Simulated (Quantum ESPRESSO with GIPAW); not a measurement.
**CsBe2BO3F2: from the crystal structure to its NMR spectrum**

Aim: the magnetic shielding of every site in CsBe2BO3F2.

Program: Quantum ESPRESSO with GIPAW 8.0dev (patched build). Level of theory: DFT, PBE, plane-wave PAW (pslibrary 1.0.0 recipes), scalar-relativistic, GIPAW; a patched development version of the program. Results are calculated unless marked as measured.

**1. The starting structure**

Symmetry: C2, No. 5, monoclinic system. The conventional cell has a = 7.695 Å, b = 4.446 Å, c = 7.544 Å, α = 90.00°, β = 109.70°, γ = 90.00°. Nearest to Cs lie 6 F at 2.94 to 2.95 Å and 6 O at 3.87 Å. Nearest to F lie 1 Be at 1.54 Å and 3 Cs at 2.94 to 2.95 Å. Nearest to O lie 2 B at 1.38 to 3.07 Å and 6 Be at 1.64 to 3.86 Å and 2 Cs at 3.87 Å. Nearest to O lie 2 B at 1.38 to 3.07 Å and 6 Be at 1.63 to 3.87 Å and 2 Cs at 3.87 Å. Nearest to B lie 3 O at 1.38 Å. Nearest to Be lie 1 F at 1.54 Å and 3 O at 1.63 to 1.64 Å. Farther neighbours and most contacts between anions are not listed.

The cell is an entry of the Crystallography Open Database; it need not be the form that is stable at ambient conditions.

This structure had its atoms relaxed beforehand (DFT, PBE, plane-wave PAW (pslibrary 1.0.0 recipes), Quantum ESPRESSO with GIPAW), starting from the database entry, since shieldings follow bond lengths closely.

**2. Self-consistent run**

First the ground state. The response equations take the occupied wavefunctions as exact, so conv_thr is set much tighter than for an energy. No empty states are asked for: the response is solved without them. The mesh has a spacing of 0.45 Å⁻¹ at most. The PAW files were made with ld1.x from the pslibrary 1.0.0 recipes, with GIPAW reconstruction switched on (the recipe of F and Cs slightly mended, as the packaged one fails to give a sound file).

scf.in

```
&control
  calculation = 'scf'
  prefix = 'x'
  outdir = './tmp/'
  pseudo_dir = './'
/
&system
  ibrav = 0
  nat = 9
  ntyp = 5
  ecutwfc = 55
  ecutrho = 330
  nbnd = 24
/
&electrons
  conv_thr = 1.0d-10
  mixing_beta = 0.7
  electron_maxstep = 100
/
ATOMIC_SPECIES
  Cs 132.905 Cs.pbe-spnd-kjpaw_psl.1.0.0-gipaw.UPF
  F 18.998 F.pbe-n-kjpaw_psl.1.0.0-gipaw.UPF
  O 15.999 O.pbe-n-kjpaw_psl.1.0.0-gipaw.UPF
  B 10.810 B.pbe-n-kjpaw_psl.1.0.0-gipaw.UPF
  Be 9.012 Be.pbe-n-kjpaw_psl.1.0.0-gipaw.UPF
CELL_PARAMETERS angstrom
  3.84750000 -2.22300000 0.00000000
  3.84750000 2.22300000 0.00000000
  -2.54304663 0.00000000 7.10245379
ATOMIC_POSITIONS crystal
  Cs 0.00974080 -0.00974080 0.00000000
  F 0.27379332 0.25726096 0.79591110
  F 0.74273904 0.72620668 0.20408890
  O 0.81782212 0.18217788 0.50000000
  O 0.50782816 0.80243245 0.50020996
  O 0.19756755 0.49217184 0.49979004
  B 0.50772349 0.49227651 0.50000000
  Be 0.81491897 0.79913344 0.42089965
  Be 0.20086656 0.18508103 0.57910035
K_POINTS automatic
  4 4 2 0 0 0
```

Run with:

```
mpirun -np 4 pw.x -nk 4 -in scf.in > scf.out
```

Output:

```text
[...]
as large as its charge; the limit is 4.5
     Functions over the limit replaced by smooth ones with the moment of the charge, as mend_augmentation asks: 1
     This moves results (see INPUT_PW). Waves and levels in the save fit builds from 8.0dev_s219 on
     using ibrav=0 with symmetry is DISCOURAGED, use correct ibrav instead

     bravais-lattice index     =            0
     lattice parameter (alat)  =       8.3971  a.u.
     unit-cell volume          =     819.8853 (a.u.)^3
     number of atoms/cell      =            9
     number of atomic types    =            5
     number of electrons       =        48.00
     number of Kohn-Sham states=           24
     kinetic-energy cutoff     =      55.0000  Ry
     charge density cutoff     =     330.0000  Ry
     scf convergence threshold =      1.0E-10
     mixing beta               =       0.7000
     number of iterations used =            8  plain     mixing
     Exchange-correlation= SLA-PW-PBX-PBC
                           (   1   4   3   4   0   0   0)
[...]
Cs                9.00   132.90500     Cs( 1.00)
     F                 7.00    18.99800     F ( 1.00)
     O                 6.00    15.99900     O ( 1.00)
     B                 3.00    10.81000     B ( 1.00)
     Be                2.00     9.01200     Be( 1.00)

      2 Sym. Ops. (no inversion) found
[...]
number of k points=    14
[...]
Dense  grid:    83045 G-vectors     FFT dimensions: (  50,  50,  90)

     Smooth grid:    45179 G-vectors     FFT dimensions: (  40,  40,  72)

     Check: negative core charge=   -0.000002

     Initial potential from superposition of free atoms

     starting charge      47.9587, renormalised to      48.0000
     Starting wfcs are   37 randomized atomic wfcs

     Self-consistent Calculation

     iteration #  1     ecut=    55.00 Ry     beta= 0.70
     Davidson diagonalization with overlap
     ethr =  1.00E-02,  avg # of iterations =  2.0

     total energy              =    -684.94187384 Ry
     estimated scf accuracy    <       1.35174978 Ry

     iteration #  2     ecut=    55.00 Ry     beta= 0.70
     Davidson diagonalization with overlap
     ethr =  2.82E-03,  avg # of iterations =  5.3

     total energy              =    -685.55615283 Ry
     estimated scf accuracy    <       0.79902448 Ry

     iteration #  3     ecut=    55.00 Ry     beta= 0.70
     Davidson diagonalization with overlap
     ethr =  1.66E-03,  avg # of iterations =  2.0

     total energy              =    -685.63255566 Ry
     estimated scf accuracy    <       0.10461710 Ry

[...]
total energy              =    -685.70310706 Ry
[...]
iteration # 37     ecut=    55.00 Ry     beta= 0.70
     Davidson diagonalization with overlap
     ethr =  1.83E-12,  avg # of iterations =  6.7

     total energy              =    -685.70310706 Ry
     estimated scf accuracy    <          1.4E-09 Ry

     iteration # 38     ecut=    55.00 Ry     beta= 0.70
     Davidson diagonalization with overlap
     ethr =  1.83E-12,  avg # of iterations =  5.1

     End of self-consistent calculation
     [one-electron energies left out]

!    total energy              =    -685.70310706 Ry
     total all-electron energy =    -16534.920877 Ry
     estimated scf accuracy    <          3.1E-12 Ry

     The total energy is the sum of the following terms:
     one-electron contribution =    -137.11545135 Ry
     hartree contribution      =      96.58520265 Ry
     xc contribution           =     -69.62897467 Ry
     ewald contribution        =    -147.95463101 Ry
     one-center paw contrib.   =    -427.58925268 Ry

     convergence has been achieved in  38 iterations
[...]
JOB DONE.
```

The job ended after 80 s (4 MPI ranks of Arm Neoverse V1, shared host; peak memory 0.78 GiB).

It converged in 38 cycles to an estimated accuracy of 3e-12 Ry, on 14 irreducible k-points.

**3. Shieldings**

The job finds the current that a weak uniform field induces (applied as a long wave, q_gipaw) and the field that this current makes at each nucleus. On atoms with p or d valence electrons much of the paramagnetic part arises close to the nucleus, where the PAW partial waves rebuild the true states. pawproj makes the reconstruction use the PAW data sets' own projectors.

nmr.in

```
&inputgipaw
  job = 'nmr'
  prefix = 'x'
  tmp_dir = './tmp/'
  restart_mode = 'from_scratch'
  verbosity = 'low'
  q_gipaw = 0.01
  spline_ps = .true.
  conv_threshold = 1.0d-11
  use_nmr_macroscopic_shape = .false.
  pawproj(1) = .true.
  pawproj(2) = .true.
  pawproj(3) = .true.
  pawproj(4) = .true.
  pawproj(5) = .true.
/
```

Run with:

```
mpirun -np 4 gipaw.x -in nmr.in > nmr.out
```

Output:

```text
[banner, memory and clock lines left out]
[a note of our patched build left out]

     Parallelizing q-star over 1 images

     IMPORTANT: XC functional enforced from input :
     Exchange-correlation= PBE
                           (   1   4   3   4   0   0   0)
     Any further DFT definition will be discarded
     Please, verify this is what you really want

     In Be.pbe-n-kjpaw_psl.1.0.0-gipaw.UPF the largest augmentation function (projectors 2 and 4, L = 1) is 6.4 times
     as large as its charge; the limit is 4.5
     Functions over the limit replaced by smooth ones with the moment of the charge, as in the saved run: 1

     Check: negative core charge=   -0.000002
[...]
projs nearly linearly dependent: l=0  n1,n2= 1, 2  s=  0.99599729
[...]
alpha_pv=     41.0793 eV

     spline_ps is .false., expect some extrapolation errors

     q-space interpolation up to    66.00 Rydberg

     GIPAW job: nmr
     NMR macroscopic correction: no
[...]
Computing the magnetic susceptibility     isolve=0    ethr=  0.1000E-10
     Starting from scratch
     k-point #    1 of    14      pool #  1    cpu time:       1.4
[...]
End of magnetic susceptibility calculation

     f-sum rule (1st term):
           -45.7692         -0.0000          0.0003
            -0.0000        -45.7690         -0.0000
             0.0003          0.0000        -45.7776

     f-sum rule (2nd term):
            -1.0941         -0.0000          0.0003
            -0.0000         -1.0940         -0.0000
             0.0003          0.0000         -1.0863

     f-sum rule (should be   -46.8554):
           -46.8633         -0.0000          0.0006
            -0.0000        -46.8630         -0.0000
             0.0006          0.0000        -46.8640

[... susceptibilities left out ...]
     Contributions to the NMR chemical shifts: -------------------------------

     Macroscopic shape contribution in ppm:                    0.00
             0.0000          0.0000          0.0000
             0.0000          0.0000          0.0000
             0.0000          0.0000          0.0000

     Core contribution in ppm:

     Atom  1  Cs  pos: ( -0.000000 -0.009746  0.000000)  core sigma:        5984.74
     Atom  2  F   pos: (  0.004319 -0.008271  1.272168)  core sigma:         306.42
     Atom  3  F   pos: (  1.155108 -0.008271  0.326212)  core sigma:         306.42
     Atom  4  O   pos: (  0.579714 -0.317999  0.799190)  core sigma:         271.07
     Atom  5  O   pos: (  0.848237  0.147384  0.799526)  core sigma:         271.07
     Atom  6  O   pos: (  0.311190  0.147384  0.798854)  core sigma:         271.07
     Atom  7  B   pos: (  0.579714 -0.007728  0.799190)  core sigma:         165.26
     Atom  8  Be  pos: (  1.156670 -0.007897  0.672758)  core sigma:         130.01
     Atom  9  Be  pos: (  0.002758 -0.007897  0.925622)  core sigma:         130.01

     Bare contribution in ppm:

     Atom  1  Cs  pos: ( -0.000000 -0.009746  0.000000)  bare sigma:          96.37
[...]
Atom  2  F   pos: (  0.004319 -0.008271  1.272168)  bare sigma:          83.91
[...]
Atom  3  F   pos: (  1.155108 -0.008271  0.326212)  bare sigma:          83.91
[...]
Atom  4  O   pos: (  0.579714 -0.317999  0.799190)  bare sigma:          51.14
[...]
Atom  5  O   pos: (  0.848237  0.147384  0.799526)  bare sigma:          51.01
[...]
Atom  6  O   pos: (  0.311190  0.147384  0.798854)  bare sigma:          51.01
[...]
Atom  7  B   pos: (  0.579714 -0.007728  0.799190)  bare sigma:         -57.41
[...]
Atom  8  Be  pos: (  1.156670 -0.007897  0.672758)  bare sigma:         -23.45
[...]
Atom  9  Be  pos: (  0.002758 -0.007897  0.925622)  bare sigma:         -23.45
[...]
Diamagnetic contribution in ppm:

     Atom  1  Cs  pos: ( -0.000000 -0.009746  0.000000)  dia sigma:         -22.74
[...]
Atom  2  F   pos: (  0.004319 -0.008271  1.272168)  dia sigma:          43.28
[...]
Atom  3  F   pos: (  1.155108 -0.008271  0.326212)  dia sigma:          43.28
[...]
Atom  4  O   pos: (  0.579714 -0.317999  0.799190)  dia sigma:          18.29
[...]
Atom  5  O   pos: (  0.848237  0.147384  0.799526)  dia sigma:          18.29
[...]
Atom  6  O   pos: (  0.311190  0.147384  0.798854)  dia sigma:          18.29
[...]
Atom  7  B   pos: (  0.579714 -0.007728  0.799190)  dia sigma:           3.29
[...]
Atom  8  Be  pos: (  1.156670 -0.007897  0.672758)  dia sigma:           0.95
[...]
Atom  9  Be  pos: (  0.002758 -0.007897  0.925622)  dia sigma:           0.95
[...]
Paramagnetic contribution in ppm:

     Atom  1  Cs  pos: ( -0.000000 -0.009746  0.000000)  para sigma:       -3044.67
[...]
Atom  2  F   pos: (  0.004319 -0.008271  1.272168)  para sigma:         125.09
[...]
Atom  3  F   pos: (  1.155108 -0.008271  0.326212)  para sigma:         125.09
[...]
Atom  4  O   pos: (  0.579714 -0.317999  0.799190)  para sigma:          50.27
[...]
Atom  5  O   pos: (  0.848237  0.147384  0.799526)  para sigma:          49.92
[...]
Atom  6  O   pos: (  0.311190  0.147384  0.798854)  para sigma:          49.92
[...]
Atom  7  B   pos: (  0.579714 -0.007728  0.799190)  para sigma:         -39.14
[...]
Atom  8  Be  pos: (  1.156670 -0.007897  0.672758)  para sigma:          -9.57
[...]
Atom  9  Be  pos: (  0.002758 -0.007897  0.925622)  para sigma:          -9.57
[...]
Paramagnetic US occ-occ contribution in ppm:

     Atom  1  Cs  pos: ( -0.000000 -0.009746  0.000000)  para_oo sigma:          -5.84
[...]
Atom  2  F   pos: (  0.004319 -0.008271  1.272168)  para_oo sigma:          -0.44
[...]
Atom  3  F   pos: (  1.155108 -0.008271  0.326212)  para_oo sigma:          -0.44
[...]
Atom  4  O   pos: (  0.579714 -0.317999  0.799190)  para_oo sigma:          -1.11
[...]
Atom  5  O   pos: (  0.848237  0.147384  0.799526)  para_oo sigma:          -1.12
[...]
Atom  6  O   pos: (  0.311190  0.147384  0.798854)  para_oo sigma:          -1.12
[...]
Atom  7  B   pos: (  0.579714 -0.007728  0.799190)  para_oo sigma:          -0.22
[...]
Atom  8  Be  pos: (  1.156670 -0.007897  0.672758)  para_oo sigma:          -0.06
[...]
Atom  9  Be  pos: (  0.002758 -0.007897  0.925622)  para_oo sigma:          -0.06
[...]
Paramagnetic US L_R Q_R contribution in ppm:

     Atom  1  Cs  pos: ( -0.000000 -0.009746  0.000000)  para_lq sigma:        2550.22
[...]
Atom  2  F   pos: (  0.004319 -0.008271  1.272168)  para_lq sigma:        -298.20
[...]
Atom  3  F   pos: (  1.155108 -0.008271  0.326212)  para_lq sigma:        -298.20
[...]
Atom  4  O   pos: (  0.579714 -0.317999  0.799190)  para_lq sigma:        -202.18
[...]
Atom  5  O   pos: (  0.848237  0.147384  0.799526)  para_lq sigma:        -202.14
[...]
Atom  6  O   pos: (  0.311190  0.147384  0.798854)  para_lq sigma:        -202.14
[...]
Atom  7  B   pos: (  0.579714 -0.007728  0.799190)  para_lq sigma:          -4.49
[...]
Atom  8  Be  pos: (  1.156670 -0.007897  0.672758)  para_lq sigma:          -3.22
[...]
Atom  9  Be  pos: (  0.002758 -0.007897  0.925622)  para_lq sigma:          -3.22
[...]
Total NMR chemical shifts in ppm: ---------------------------------------
     (adopting the Simpson convention for anisotropy and asymmetry)-----------

     Atom  1  Cs  pos: ( -0.000000 -0.009746  0.000000)  Total sigma:        5558.10
          5580.2675         -0.0000         -1.4037
             0.0000       5577.6824         -0.0000
            -1.5370          0.0000       5516.3377

     Cs      1    anisotropy:    -62.69    eta:    0.0627
[...]
Atom  2  F   pos: (  0.004319 -0.008271  1.272168)  Total sigma:         260.06
           267.4869          0.0030         -0.5684
             0.8721        266.3303          0.7469
            -0.5151          0.6363        246.3556

     F       2    anisotropy:    -20.61    eta:    0.1033
[...]
Atom  3  F   pos: (  1.155108 -0.008271  0.326212)  Total sigma:         260.06
[... its tensor is left out ...]
     Atom  4  O   pos: (  0.579714 -0.317999  0.799190)  Total sigma:         187.49
           104.8212         -0.0000        -17.0011
             0.0000        200.0152         -0.0000
            -7.3934         -0.0000        257.6370

     O       4    anisotropy:   -125.46    eta:    0.7005
[...]
Atom  5  O   pos: (  0.848237  0.147384  0.799526)  Total sigma:         187.04
           175.8168         41.3127          8.2837
            41.0404        127.7088        -14.4341
             3.4894         -6.1248        257.6048

     O       5    anisotropy:   -125.82    eta:    0.7042
[...]
Atom  6  O   pos: (  0.311190  0.147384  0.798854)  Total sigma:         187.04
[... its tensor is left out ...]
     Atom  7  B   pos: (  0.579714 -0.007728  0.799190)  Total sigma:          67.28
            66.4950         -0.0000         -0.0098
            -0.0000         66.4189         -0.0000
            -0.0104          0.0000         68.9266

     B       7    anisotropy:      2.47    eta:    0.0461
[...]
Atom  8  Be  pos: (  1.156670 -0.007897  0.672758)  Total sigma:          94.66
            93.7594         -0.9826          0.0315
             0.9623         93.7838          0.0016
             0.0312          0.0032         96.4474

     Be      8    anisotropy:      2.68    eta:    0.0180
[...]
Atom  9  Be  pos: (  0.002758 -0.007897  0.925622)  Total sigma:          94.66
[... its tensor is left out ...]
```

It took 5.6 min on 4 MPI ranks; peak memory 0.5 GiB; 22 min of CPU time.

The f-sum rule is met to 0.0086 of 46.9 (0.02 %). Converged shieldings require that this miss be small, but a small miss does not prove them. This build smooths some augmentation functions of the files as it reads them, which, it says, moves results; by how much was not measured here.

From the symmetric part of each tensor, with principal values σ11 ≤ σ22 ≤ σ33: σ_iso is their mean, the span is σ33 − σ11 and the skew 3(σ_iso − σ22)/span. (gipaw.x prints an anisotropy in another convention.)

```
site  atom no.  atoms in cell  σ_iso (ppm)  span (ppm)   skew
  Cs         1              1         5558          64  -0.92
   F         2              2        260.1        21.3  -0.87
O(1)         4              1        187.5       154.8  -0.24
O(2)         5              2        187.0       155.3  -0.24
   B         7              1         67.3         2.5   0.94
  Be         8              2        94.66        2.69   0.98
```

The macroscopic shape term is switched off. For a spherical sample the valence susceptibility of this run would add about 8 ppm to every site, a rough estimate, since the susceptibility converges slowly and lacks part of the PAW terms. Differences within the crystal don't depend on it, but shieldings of different compounds can't be compared to better than a few ppm without it.

In this run the largest span is that of O(2) (site symmetry 1), with principal values 103.2, 199.5 and 258.5 ppm. On F the least shielded direction lies along its short bond to Be.

11B, 17O, 133Cs and 9Be also have a quadrupolar coupling here. It is not given: on PAW files the efg job of this gipaw.x leaves out the augmentation charge of neighbouring atoms and can miss by tens of per cent.

**4. NMR parameters by site**

Spectra are read against a reference compound, and shifts rise as shieldings fall. A slope other than one corrects for the functional's tendency to overstate or understate differences of shielding.

To turn shieldings into shifts, lines fitted to measured solids are used. 19F: δ = (115.5 − σ) / 1.179, zero at CFCl3, fitted to 7 measured values, from BaF2, CdF2, KF, LiF, MgF2, NaF and ZnF2, with a scatter of 6.5 ppm r.m.s. (CaF2 fall off this line, as semilocal functionals put their cations' empty d or f shells too low, and are left out), on σ without the shape term. Kinds of site that fitted badly were split off after the misses were seen, so the scatter is that of the points kept.

Covalently bonded atoms count as neighbours within 1.18 times the sum of their radii. Otherwise a cation's neighbours lie within 1.2 times its shortest bond (1.3 for large cations, each anion's radius taken off where they differ), and an anion's are the cations that count it.

```
site  atom no.  atoms in cell    surroundings     bonds (Å)  δ_iso (ppm)
  Cs         1              1            CsF6  2.94 to 2.95            -
   F         2              2  bound to BeCs3  1.54 to 2.95       -122.6
O(1)         4              1   bound to BBe2  1.38 to 1.64            -
O(2)         5              2   bound to BBe2  1.38 to 1.63            -
   B         7              1             BO3         1.378            -
  Be         8              2           BeFO3  1.54 to 1.64            -
```

The 2 O sites spread over 0.4 ppm in shielding, from O(2) (least shielded) to O(1).

Simulated spectrum, 19F MAS at 40 kHz, 9.4 T (376.7 MHz), lines broadened by 2 ppm; rigid lattice, with dipolar and J couplings left out: a single narrow line at -122.6 ppm.

**5. Results**

```
19F shift                          : -122.6 ppm
11B shielding without shape term   : 67.3 ppm
17O shielding without shape term   : 187.0, 187.5 ppm
133Cs shielding without shape term : 5558 ppm
9Be shielding without shape term   : 94.66 ppm
```

In words: 19F has one site (bound to BeCs3), with isotropic shift -122.6 ppm. No sound run at another cutoff or mesh is at hand, so convergence rests on the f-sum rule and on experience with these files. Spin-orbit coupling is missing, which matters for Cs. The scalar-relativistic files are used with non-relativistic response operators, which weighs most on the heavy atoms' own shieldings. This build of gipaw.x prints that it is not audited and that its numbers are no references by themselves. It also reports spline_ps as false although the input sets it; why was not traced.

[Banner, clock, file and message-heading lines were taken out of the pw.x and gipaw.x logs.]

[Logs are printed without paths, hosts, clocks, repeated set-up lines and the standing remarks that a program may print on its own settings, such as how far it seeks lower states.]

[Hosts, paths, dates, database ids (printed as entryN), source tags and the programs' standing remarks are cut or masked in the printed files.]

[Where no reference line passes its bar on scatter, no shift is given, so a measured shift of this compound may stand uncompared.]
